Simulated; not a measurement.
Consider BP, space group F-43m.

Symmetry: F-43m, No. 216, cubic system. The conventional cell has a = 4.538 Å, b = 4.538 Å, c = 4.538 Å, α = 90.00°, β = 90.00°, γ = 90.00°. Nearest to B lie 4 P at 1.97 Å. Nearest to P lie 4 B at 1.97 Å. Farther neighbours are not listed.

```xyz
2
Lattice="0.0000 2.2690 2.2690 2.2690 0.0000 2.2690 2.2690 2.2690 0.0000" Properties=species:S:1:pos:R:3 pbc="T T T"
B     0.0000    0.0000    0.0000
P     3.4035    3.4035    3.4035
```

Level of theory: DFT LDA, scalar-relativistic, plane waves, norm-conserving pseudopotentials. Run with cutoff 1034.03 eV, 10×10×10 k-mesh, Gaussian occupations, smearing width 0.01 eV, band mesh 18×18×18. Semilocal functionals usually give gaps that are too small, and light masses that are too light along with them. Without spin–orbit coupling the valence top is threefold; the coupling would split off one band and change the heavy-hole masses.

Q: Give the electronic bands at this level of theory.

The 8 valence electrons fill 4 bands exactly, which allows a gap. The path shows an indirect gap of 1.21 eV (valence top at Γ, conduction bottom between Γ and X). The least direct gap is 3.39 eV.

The electronic bands at the labelled points (eV, zero at the Fermi level of the run; v1 is the highest filled band, c1 the lowest empty one):

| point | v3 | v2 | v1 | c1 | c2 | c3 |
| --- | --- | --- | --- | --- | --- | --- |
| Γ | -0.60 | -0.60 | -0.60 | 2.79 | 2.79 | 2.79 |
| halfway | -4.24 | -3.32 | -3.32 | 1.17 | 4.29 | 7.05 |
| X | -9.09 | -4.70 | -4.70 | 0.72 | 0.96 | 11.34 |
| halfway | -8.96 | -5.66 | -4.55 | 0.99 | 2.33 | 10.62 |
| U | -8.66 | -6.84 | -4.09 | 1.50 | 5.32 | 9.03 |
| jump to K | -8.66 | -6.84 | -4.09 | 1.50 | 5.32 | 9.03 |
| halfway | -5.47 | -4.47 | -1.68 | 3.92 | 4.46 | 5.49 |
| Γ | -0.60 | -0.60 | -0.60 | 2.79 | 2.79 | 2.79 |
| halfway | -5.42 | -1.71 | -1.71 | 3.37 | 4.13 | 4.13 |
| L | -9.61 | -2.35 | -2.35 | 3.17 | 4.08 | 4.08 |
| halfway | -9.01 | -5.10 | -3.71 | 3.52 | 4.57 | 7.64 |
| W | -8.54 | -6.28 | -6.09 | 4.65 | 6.07 | 6.56 |
| halfway | -8.86 | -5.52 | -5.47 | 2.26 | 2.68 | 9.53 |
| X | -9.09 | -4.70 | -4.70 | 0.72 | 0.96 | 11.34 |

The electronic bands as a text plot (rows in eV, shown from -8.6 to 2.8 only):

```
    2.5 |++            +    ++        ++                     +
    2.1 |  ++     +        +                                 ++
    1.6 |    +            +                                   ++
    1.1 |     ++   +++++++                                     ++
    0.7 |       +++++++                                         +
    0.2 |
   -0.3 |
   -0.8 |**                        ******
   -1.2 |                        **  *  ****
   -1.7 |  **                   *           *
   -2.2 |                     **   **        *****
   -2.7 |    *                     **    **       ***
   -3.1 |    ***            **   **                 **
   -3.6 |                  *                          *
   -4.1 |     ****       **      **        *         *
   -4.6 |         *******       *                      *        *
   -5.0 |             *                               * *     **
   -5.5 |       **     *      ***           *            *   *
   -6.0 |               *                              *  ***
   -6.5 |                *  ****                        ***
   -6.9 |         *       **                 **
   -7.4 |                   **
   -7.9 |
   -8.4 |          **      *                   *        ****
         Γ           X  U|K            Γ         L        W     X
```

Measured cost of this study's runs, whether or not they are used above (LDA, BP, 2 atoms, cutoff 1034 eV), all on 8 threads of Arm Neoverse V2, shared host:

| run | k-mesh | dense mesh | runs | wall time |
| --- | --- | --- | --- | --- |
| SCF | 6×6×6 | – | 1 | 0.25 s |
| SCF | 10×10×10 | – | 1 | 0.67 s |
| SCF, dense-mesh levels and bands, from a saved state | 10×10×10 | 18×18×18 | 1 | 2 s |
| SCF and states at listed k-points, from a saved state | 10×10×10 | – | 3 | 0.74 to 1.3 s each |
| DFPT phonons and electron-phonon coupling | 12×12×12 | – | 1 | 46 s |
| DFPT phonons and dynamical quadrupoles | 10×10×10 | – | 1 | 2.4 min |
| DFPT phonons and dynamical quadrupoles | 6×6×6 | – | 1 | 32 s |

[Launcher and loader lines and one remark on files are left out of these logs.]

[Logs are printed without paths, hosts, clocks, repeated set-up lines and the standing remarks that a program may print on its own settings, such as how far it seeks lower states.]

[Hosts, paths, dates, database ids (printed as entryN), source tags and the programs' standing remarks are cut or masked in the printed files.]
